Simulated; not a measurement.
# What goes wrong in a band-gap calculation: CdSe (Cadmoselite)

How do typical input mistakes show in the output? The test case is CdSe (Cadmoselite).

Main program and level: unnamed code; DFT, PBE, plane waves, PAW.

The database entry behind the starting cell differs from later determinations by our own check (inner coordinate of an old entry), so it need not match the best structure at ambient conditions.

## Step 1: Starting point

It takes space group P6_3mc (No. 186, hexagonal). The conventional cell has a = 4.300 Å, b = 4.300 Å, c = 7.020 Å, α = 90.00°, β = 90.00°, γ = 120.00°. Nearest to Cd lie 4 Se at 2.61 to 2.70 Å. Nearest to Se lie 4 Cd at 2.61 to 2.70 Å. Farther neighbours and most contacts between anions are not listed.

As a file:

```cif
data_structure
_symmetry_space_group_name_H-M 'P 1'
_symmetry_Int_Tables_number 1
_cell_length_a 4.3000
_cell_length_b 4.3000
_cell_length_c 7.0200
_cell_angle_alpha 90.000
_cell_angle_beta 90.000
_cell_angle_gamma 120.000
_cell_volume 112.41
loop_
_atom_site_label
_atom_site_type_symbol
_atom_site_fract_x
_atom_site_fract_y
_atom_site_fract_z
_atom_site_occupancy
Cd1 Cd 0.33333 0.66667 0.00000 1
Cd2 Cd 0.66667 0.33333 0.50000 1
Se3 Se 0.33333 0.66667 0.38500 1
Se4 Se 0.66667 0.33333 0.88500 1
```

The cell and positions come from the Crystallography Open Database and are kept as given unless a step says otherwise. The default PAW set here is soft_2. Its files were made with PBE.

## Step 2: The sound run: PBE bands

Levels along a band path, at the cheap level, show where the edges lie and whether the meshes to come will hold them.

input.yaml reads:

```yaml
crystal:
  lattice:
    - [4.3, 0.0, 0.0]
    - [-2.15, 3.7239092363, 0.0]
    - [0.0, 0.0, 7.02]
  atoms:
    - { symbol: Cd, position: [0.3333333333, 0.6666666667, 0.0] }
    - { symbol: Cd, position: [0.6666666667, 0.3333333333, 0.5] }
    - { symbol: Se, position: [0.3333333333, 0.6666666667, 0.385] }
    - { symbol: Se, position: [0.6666666667, 0.3333333333, 0.885] }
kpoints:
  mp_grid: { grid: [6, 6, 4] }
  band_path:
    path:
      - [[0.0, 0.0, 0.0], [0.5, 0.0, 0.0], [0.33333333, 0.33333333, 0.0], [0.0, 0.0, 0.0], [0.0, 0.0, 0.5], [0.5, 0.0, 0.5], [0.33333333, 0.33333333, 0.5], [0.0, 0.0, 0.5]]
      - [[0.5, 0.0, 0.5], [0.5, 0.0, 0.0]]
      - [[0.33333333, 0.33333333, 0.5], [0.33333333, 0.33333333, 0.0]]
    npoints: 10
hamiltonian:
  xc: pbe
scf:
  occupations: { method: fermi_dirac, width: 0.02 }
  n_extra_bands: 5
output:
  eigenvalues: true
  write_density: true
  write_potential: true
  elf: true
  volumetric_format: npy
```

Command:

```sh
dft run input.yaml --threads 3 --pin off --max-ram 92160MiB --backend cuda --events-out ev --progress --plain --runs-dir out --devices 1 --max-vram 13GiB
```

Numbers of over 12 decimals in the logs are rounded to 6 here.

Log:

```text
scf.n_extra_bands = 5 over 36 filled bands (N_el = 72.0): the run solves 41 bands
GPUs: using 1 of 1 available (devices: 1).
Engine: dft, x86_64-unknown-linux-gnu
Pseudopotentials: kind: paw
Pseudopotential: Cd, paw, valence charge 20, recommended cutoff 420 eV (normal), Cd.paw
Pseudopotential: Se, paw, valence charge 16, recommended cutoff 420 eV (normal), Se.paw
Functional definition: PBE
  parameter kappa = 0.804
  parameter beta = 0.066725
  exchange = pbe_x(kappa = kappa, mu = beta*pi^2/3)
  correlation = pbe_c(beta = beta)
device memory: the entry about to start is reckoned to put 1.7 GiB on a device that reports 38.7 GiB free (of which the cap on the GPU budget leaves the run 13.0 GiB)
GPU FFT provider: cuFFT
GPU libraries: cuBLAS 13.8.2, cuFFT 12.4.0, cuSOLVER 12.3.4
Crystal: 4 atoms, lattice volume = 112.410 Å³
Basis set: ecut = 420 eV, 2189 PW (Γ)
Bands: 41, of which v1, the nominal top of the filled ones, is band 36 counted from 1 (35 counted from 0)
Symmetry: 12 space group operations
Space group: P63mc (ITA 186), of the structure as read, at distance tolerance 4.8e-5 Å
k-points: 21 of 144 (time reversal used)
Non-local potential: Cd, projectors of the file, l = 0: 3, l = 1: 2, l = 2: 2, l = 3: 1
Non-local potential: Se, projectors of the file, l = 0: 2, l = 1: 2, l = 2: 3, l = 3: 1
PAW form: soft (Blöchl's): semilocal exchange-correlation on the pseudo side does not see the compensation charge
PAW one-centre angular grid: Cd, 590 points (default); XC on 64 Gauss nodes
PAW one-centre angular grid: Se, 590 points (default); XC on 64 Gauss nodes
Initial density: superposition of atomic densities (neutral atoms: chi_scale 0, normalization atom), corrected by the library's trained network
Initial wavefunctions: pseudopotential atomic-orbital guess
GPU buffer pool allocated for 43200 grid points (all kernels)
GPU transforms: local potential and band sums: pruned to the plane-wave sphere, on 30×30×48
Functional: x = pbe(κ = 0.804, μ = 0.219515), c = pbe(β = 0.066725)
SCF iter   1: F=—  HF=-27449.505389 eV  |F-HF|=—  |Δ(HF+E_count)|=         —  Δρ=8.61e-4  dr2=1.66e-3  ethr=1.77e-3  ⟨swp⟩=6.2  Hψ=3025  notcnv=0
preconditioner: auto → Resta (q_TF=auto, 2.533 Å⁻¹)  ε∞=4.6  [insulator: Δε(μ)=0.690 eV  Ē_g=11.103 eV  σ=0.020 eV  W_gap=1.00  n_scr=34 (ndim 8)  ℏωp=21.0 eV  f_vac=0.201  D(μ)=0.00/eV (n_scr^D=0)  ε∞_Penn≈4.6]
SCF iter   2: F=—  HF=-27449.506489 eV  |F-HF|=—  |Δ(HF+E_count)|=   1.10e-3  Δρ=4.77e-4  dr2=4.60e-4  ethr=2.31e-6  ⟨swp⟩=2.1  Hψ=1526  notcnv=0
SCF iter   3: F=—  HF=-27449.507026 eV  |F-HF|=—  |Δ(HF+E_count)|=   5.38e-4  Δρ=2.03e-4  dr2=4.30e-5  ethr=6.39e-7  ⟨swp⟩=2.0  Hψ=1296  notcnv=0
SCF iter   4: F=—  HF=-27449.507892 eV  |F-HF|=—  |Δ(HF+E_count)|=   8.66e-4  Δρ=9.40e-5  dr2=1.09e-5  ethr=5.97e-8  ⟨swp⟩=2.2  Hψ=1314  notcnv=0
SCF iter   5: F=—  HF=-27449.507908 eV  |F-HF|=—  |Δ(HF+E_count)|=   1.63e-5  Δρ=2.89e-5  dr2=1.48e-6  ethr=1.52e-8  ⟨swp⟩=2.0  Hψ=1172  notcnv=0
SCF iter   6: F=—  HF=-27449.507910 eV  |F-HF|=—  |Δ(HF+E_count)|=   1.65e-6  Δρ=1.06e-5  dr2=1.19e-7  ethr=2.05e-9  ⟨swp⟩=2.0  Hψ=1449  notcnv=0
SCF iter   7: F=-27449.507910 eV  HF=-27449.507910 eV  |F-HF|=1.23e-9  |Δ(HF+E_count)|=   2.34e-7  Δρ=6.25e-6  dr2=3.76e-8  ethr=1.39e-10  ⟨swp⟩=4.2  Hψ=2560  notcnv=0
SCF 1 converged in 7 iterations: F = -27449.507910 eV  dr2 = 3.76e-8
[...]
device memory: the entry about to start is reckoned to put 1.9 GiB on a device that reports 38.7 GiB free (of which the cap on the GPU budget leaves the run 13.0 GiB)
NSCF: frozen V_eff on 93 k-points
SCF converged after 7 iterations
Free energy (F): -27449.507910 eV
Harris-Foulkes:  -27449.507910 eV  (|F-HF|=1.23e-9)
Internal energy: -27449.507910 eV  (E = F + TS)
E sigma→0 (E₀):  -27449.507910 eV
Fermi energy:    7.838686 eV
--- Per-component energies (eV) ---
  E_band       = -1779.169595
  E_kinetic    = 1248.264109
  E_local      = -12776.526027  (includes V_loc(G=0)·N_el)
  E_nonlocal   = -1124.724092
  E_hartree    = 6078.130255
  E_xc         = -562.483137
  E_vxc        = -640.395797  (∫ρ·V_xc dr)
  E_paw        = -11989.165099  (= ΣΔE_a)
  E_vpaw       = -642.067560  (= ΣTr[D̂ρ^β])
  E_aug_tail   = -0.001150  (compensation charges beyond the density's cutoff)
  E_ewald      = -8323.002769
  E_smearing   = -0.000000  (= −TS)
  E_closure    = -0.000000  (closes the sum)
  Σ components = -27449.507910   (vs F -27449.507910, Δ=0.00e0)
--- Band table (eV; the first three rows and the last of 21) ---
  k-point 0: bands = [... 32 lower, 6.7624, 7.4667, 7.4783, 7.4783, 8.1802, 9.6002, 13.3664, 13.3664, ... 1 higher]
  k-point 1: bands = [... 32 lower, 6.8602, 6.8602, 7.3656, 7.3656, 9.2058, 9.7042, 13.1751, 13.4484, ... 1 higher]
  k-point 2: bands = [... 32 lower, 7.1055, 7.1055, 7.1055, 7.1055, 9.8171, 9.8171, 13.2984, 13.2984, ... 1 higher]
  k-point 20: bands = [... 32 lower, 4.9956, 4.9956, 6.4231, 6.4231, 11.2795, 11.2795, 13.3971, 13.3971, ... 1 higher]
```

Run time: 8.4 s. Hardware: 1 × NVIDIA H100 80GB HBM3 (shared by 6 runs) with 3 threads of AMD EPYC 7R13 (Zen 3), shared host; peak memory 0.92 GiB.

The column dr2 measures how far the density is from self-consistency, as an energy; F and HF (Harris–Foulkes) agree once it is small.

This step gave:

```yaml
filled_bands: 36
gap: 0.7019 eV
valence_top_at: Γ
conduction_bottom_at: Γ
least_direct_gap: 0.7019 eV
```

The gap is direct, at Γ.

## Step 3: Faulty input 1

input.yaml, the sections that differ from step 2:

```yaml
kpoints:
  mp_grid: { grid: [6, 6, 4] }
  band_path:
    path:
      - [0.0, 0.0, 0.0]
      - [0.5, 0.0, 0.0]
      - [0.33333333, 0.33333333, 0.0]
      - [0.0, 0.0, 0.5]
      - [0.5, 0.0, 0.5]
      - [0.33333333, 0.33333333, 0.5]
    npoints: 1
scf:
  occupations: { method: fixed }
  n_extra_bands: 5
  max_iter: 2
output:
  eigenvalues: true
# crystal, hamiltonian: as in step 2
```

Log:

```text
scf.n_extra_bands = 5 over 36 filled bands (N_el = 72.0): the run solves 41 bands
GPUs: using 1 of 1 available (devices: 1).
Engine: dft, x86_64-unknown-linux-gnu
Pseudopotentials: kind: paw
Pseudopotential: Cd, paw, valence charge 20, recommended cutoff 420 eV (normal), Cd.paw
Pseudopotential: Se, paw, valence charge 16, recommended cutoff 420 eV (normal), Se.paw
Functional definition: PBE
  parameter kappa = 0.804
  parameter beta = 0.066725
  exchange = pbe_x(kappa = kappa, mu = beta*pi^2/3)
  correlation = pbe_c(beta = beta)
device memory: the entry about to start is reckoned to put 1.7 GiB on a device that reports 37.4 GiB free (of which the cap on the GPU budget leaves the run 13.0 GiB)
GPU FFT provider: cuFFT
GPU libraries: cuBLAS 13.8.2, cuFFT 12.4.0, cuSOLVER 12.3.4
Crystal: 4 atoms, lattice volume = 112.410 Å³
Basis set: ecut = 420 eV, 2189 PW (Γ)
Bands: 41, of which v1, the nominal top of the filled ones, is band 36 counted from 1 (35 counted from 0)
Symmetry: 12 space group operations
Space group: P63mc (ITA 186), of the structure as read, at distance tolerance 4.8e-5 Å
k-points: 21 of 144 (time reversal used)
Non-local potential: Cd, projectors of the file, l = 0: 3, l = 1: 2, l = 2: 2, l = 3: 1
Non-local potential: Se, projectors of the file, l = 0: 2, l = 1: 2, l = 2: 3, l = 3: 1
PAW form: soft (Blöchl's): semilocal exchange-correlation on the pseudo side does not see the compensation charge
PAW one-centre angular grid: Cd, 590 points (default); XC on 64 Gauss nodes
PAW one-centre angular grid: Se, 590 points (default); XC on 64 Gauss nodes
Initial density: superposition of atomic densities (neutral atoms: chi_scale 0, normalization atom), corrected by the library's trained network
Initial wavefunctions: pseudopotential atomic-orbital guess
GPU buffer pool allocated for 43200 grid points (all kernels)
GPU transforms: local potential and band sums: pruned to the plane-wave sphere, on 30×30×48
Functional: x = pbe(κ = 0.804, μ = 0.219515), c = pbe(β = 0.066725)
SCF iter   1: F=—  HF=-27449.508029 eV  |F-HF|=—  |Δ(HF+E_count)|=         —  Δρ=8.97e-4  dr2=1.81e-3  ethr=1.77e-3  ⟨swp⟩=6.3  Hψ=7232  notcnv=0
preconditioner: auto → Resta (q_TF=auto, 2.533 Å⁻¹)  ε∞=4.6  [insulator: Δε(μ)=0.690 eV  Ē_g=11.103 eV  n_scr=34 (ndim 8)  ℏωp=21.0 eV  f_vac=0.201  ε∞_Penn≈4.6]
SCF iter   2: F=—  HF=-27449.507801 eV  |F-HF|=—  |Δ(HF+E_count)|=   2.29e-4  Δρ=4.24e-4  dr2=3.94e-4  ethr=2.52e-6  ⟨swp⟩=4.0  Hψ=3637  notcnv=0
Error: did not converge after 2 iterations: dr2 = 3.94e-4 (threshold 1.00e-7), under the density mixer `msr1`, which `scf.mixing.algorithm: auto` chose by the deck's other keys (type `scf.mixing.algorithm: msr1` to keep it); at k-index 0, counted from 0 in this SCF's own list of k-points, the highest band that the last eigensolve's fill by count filled, 7.490528 eV, and the lowest that it left empty, 8.188885 eV, lay [...]
```

The job ended after 9.4 s (1 × NVIDIA H100 80GB HBM3 (shared by 6 runs) with 3 threads; peak memory 0.89 GiB).

Question: What is wrong here?

No converged result was reached; the numbers in the log don't describe the system.

The program's message: “Error: did not converge after 2 iterations: dr2 = 3.94e-4 (threshold 1.00e-7), under the density mixer `msr1`, which `scf.mixing.algorithm: auto` chose by the deck's other keys (type `scf.mixing.algor …”

The fault: too few SCF iterations. The loop ends before the density is self-consistent.

## Step 4: Faulty input 2

input.yaml, the sections that differ from step 3:

```yaml
kpoints:
  mp_grid: { grid: [3, 3, 3] }
scf:
  occupations: { method: fermi_dirac, width: 0.02 }
  n_extra_bands: 5
# crystal, hamiltonian, output: as in step 3
```

Log:

```text
[...]
GPUs: using 1 of 1 available (devices: 1).
[...]
GPU FFT provider: cuFFT
GPU libraries: cuBLAS 13.8.2, cuFFT 12.4.0, cuSOLVER 12.3.4
Crystal: 4 atoms, lattice volume = 112.410 Å³
Basis set: ecut = 420 eV, 2189 PW (Γ)
Bands: 41, of which v1, the nominal top of the filled ones, is band 36 counted from 1 (35 counted from 0)
Symmetry: 12 space group operations
[...]
k-points: 6 of 27 (time reversal used)
[...]
GPU buffer pool allocated for 43200 grid points (all kernels)
[...]
SCF iter   1: F=—  HF=-27449.295597 eV  |F-HF|=—  |Δ(HF+E_count)|=         —  Δρ=1.35e-3  dr2=2.26e-3  ethr=1.77e-3  ⟨swp⟩=6.2  Hψ=884  notcnv=0
[...]
SCF iter   7: F=-27449.298064 eV  HF=-27449.298064 eV  |F-HF|=4.70e-8  |Δ(HF+E_count)|=   2.23e-7  Δρ=6.25e-6  dr2=4.21e-8  ethr=1.39e-10  ⟨swp⟩=5.8  Hψ=727  notcnv=0
SCF 1 converged in 7 iterations: F = -27449.298064 eV  dr2 = 4.21e-8
[...]
SCF converged after 7 iterations
Free energy (F): -27449.298064 eV
[...]
Internal energy: -27449.298064 eV  (E = F + TS)
E sigma→0 (E₀):  -27449.298064 eV
Fermi energy:    7.872786 eV
[...]
--- Band table (eV; the first three rows and the last of 6) ---
  k-point 0: bands = [... 32 lower, 6.8053, 7.5060, 7.5252, 7.5252, 8.2030, 9.6144, 13.3791, 13.3791, ... 1 higher]
  k-point 1: bands = [... 32 lower, 6.9744, 6.9744, 7.3335, 7.3335, 9.5487, 9.7833, 13.0808, 13.5338, ... 1 higher]
  k-point 2: bands = [... 32 lower, 4.8717, 5.9104, 6.7487, 6.8887, 10.5150, 10.9235, 12.6065, 13.3463, ... 1 higher]
  k-point 5: bands = [... 32 lower, 4.7313, 5.3625, 6.2719, 6.2719, 11.5649, 11.5649, 12.6639, 13.7867, ... 1 higher]
```

The job ended after 11 s (1 × NVIDIA H100 80GB HBM3 (shared by 6 runs) with 3 threads; peak memory 0.9 GiB).

It printed:

```
Fermi energy     : 7.873 eV
gap              : 0.6778 eV
least direct gap : 0.6778 eV
```

What is wrong here?

The run ended normally, though the input holds a fault or crude settings.

The fault: gap read off a coarse mesh, no band path. The gap is then the least over a few points, which may miss the edges; the density is rough too. The gap by band count reads 0.68 eV against 0.70 eV.

## Step 5: Faulty input 3

Changes to input.yaml since step 4:

```diff
@@ -11,3 +11,3 @@
 kpoints:
-  mp_grid: { grid: [3, 3, 3] }
+  mp_grid: { grid: [1, 1, 1] }
 hamiltonian:
@@ -19 +19,5 @@
   eigenvalues: true
+  write_density: true
+  write_potential: true
+  elf: true
+  volumetric_format: npy
```

Log:

```text
[...]
GPUs: using 1 of 1 available (devices: 1).
[...]
GPU FFT provider: cuFFT
GPU libraries: cuBLAS 13.8.2, cuFFT 12.4.0, cuSOLVER 12.3.4
Crystal: 4 atoms, lattice volume = 112.410 Å³
Basis set: ecut = 420 eV, 2189 PW (Γ)
Bands: 41, of which v1, the nominal top of the filled ones, is band 36 counted from 1 (35 counted from 0)
Symmetry: 12 space group operations
[...]
k-points: 1
[...]
GPU buffer pool allocated for 43200 grid points (all kernels)
[...]
SCF iter   1: F=—  HF=-27437.910531 eV  |F-HF|=—  |Δ(HF+E_count)|=         —  Δρ=3.72e-2  dr2=2.57e0  ethr=1.77e-3  ⟨swp⟩=7.0  Hψ=152  notcnv=0
[...]
SCF iter  11: F=-27437.088076 eV  HF=-27437.088076 eV  |F-HF|=9.41e-9  |Δ(HF+E_count)|=   4.47e-8  Δρ=4.50e-6  dr2=2.64e-8  ethr=1.39e-10  ⟨swp⟩=4.0  Hψ=123  notcnv=0
SCF 1 converged in 11 iterations: F = -27437.088076 eV  dr2 = 2.64e-8
[...]
SCF converged after 11 iterations
Free energy (F): -27437.088076 eV
[...]
Internal energy: -27437.073429 eV  (E = F + TS)
E sigma→0 (E₀):  -27437.080753 eV
Entropy (-TS):   -0.014648 eV (-3.662 meV/atom)
Fermi energy:    8.465383 eV
[...]
--- Band table (eV) ---
  k-point 0: bands = [... 32 lower, 7.5852, 8.3297, 8.3868, 8.3868, 8.5291, 9.8265, 13.5574, 13.5574, ... 1 higher]
```

It took 8.3 s on 1 × NVIDIA H100 80GB HBM3 (shared by 6 runs) with 3 threads; peak memory 0.86 GiB; 3.1 s of CPU time.

It printed:

| Item | Value |
| --- | --- |
| Fermi energy | 8.465 eV |
| gap | 0.1423 eV |
| least direct gap | 0.1423 eV |

Question: What is the fault?

The run ended normally, though the input holds a fault or crude settings.

The fault: gap read at the zone centre alone. One k point gives a poor density, and only the levels at Γ. The gap by band count reads 0.14 eV against 0.70 eV.

## Step 6: Faulty input 4

input.yaml, the sections that differ from step 5:

```yaml
kpoints:
  mp_grid: { grid: [6, 6, 4] }
  KSPACING: 0.2
scf:
  occupations: { method: fixed }
  n_extra_bands: 5
output:
  eigenvalues: true
# crystal, hamiltonian: as in step 5
```

Command:

```sh
dft run input.yaml --threads 3 --pin off --max-ram 92160MiB --backend cpu --events-out ev --progress --plain --runs-dir out
```

Log:

```text
Error: YAML parse error: error: line 13 column 3: unknown field `KSPACING`, expected one of mp_grid, list, band_path, initial_grid, further_shifts
  --> <input>:13:3
   |
11 | kpoints:
12 |   mp_grid: { grid: [6, 6, 4] }
13 |   KSPACING: 0.2
   |   ^ unknown field `KSPACING`, expected one of mp_grid, list, band_path, initial_grid, further_shifts
14 | hamiltonian:
15 |   xc: pbe
   |
```

The job ended after 0.05 s (3 threads; peak memory 0.026 GiB).

Q: What is the fault?

The run ended with an error.

The program's message: “Error: YAML parse error: error: line 13 column 3: unknown field `KSPACING`, expected one of mp_grid, list, band_path, initial_grid, further_shifts”

The fault: a key or word of another program. The word belongs to another program; here the wavefunction cutoff is basis.ecutwfc, the mesh kpoints.mp_grid and the screened hybrid hse06.

## Step 7: What came out

```yaml
sound_run: gap 0.70 eV
too_few_scf_iterations: not converged
gap_read_off_a_coarse_mesh_no_band_path: converged, gap 0.68 eV
gap_read_at_the_zone_centre_alone: converged, gap 0.14 eV
a_key_or_word_of_another_program: refused
```

In words: 2 of the 4 faulty inputs ran to the end and printed a gap: a normal exit is no proof of a sound input, and warnings, forces and pressure in the log are worth a look. One did no harm to the gap here: gap read off a coarse mesh, no band path.

[Paths, hosts, dates, memory and timing lines, banners, echoed tables and standing remarks are left out of the program output.]

[Logs are printed without paths, hosts, clocks, repeated set-up lines and the standing remarks that a program may print on its own settings, such as how far it seeks lower states.]

[Runs of the session that timed out or met a known fault of the program may be left out.]

[Cells called generated may have been cut or substituted from an entry of the Crystallography Open Database or the Materials Project.]

[Hosts, paths, dates, database ids (printed as entryN), source tags and the programs' standing remarks are cut or masked in the printed files.]
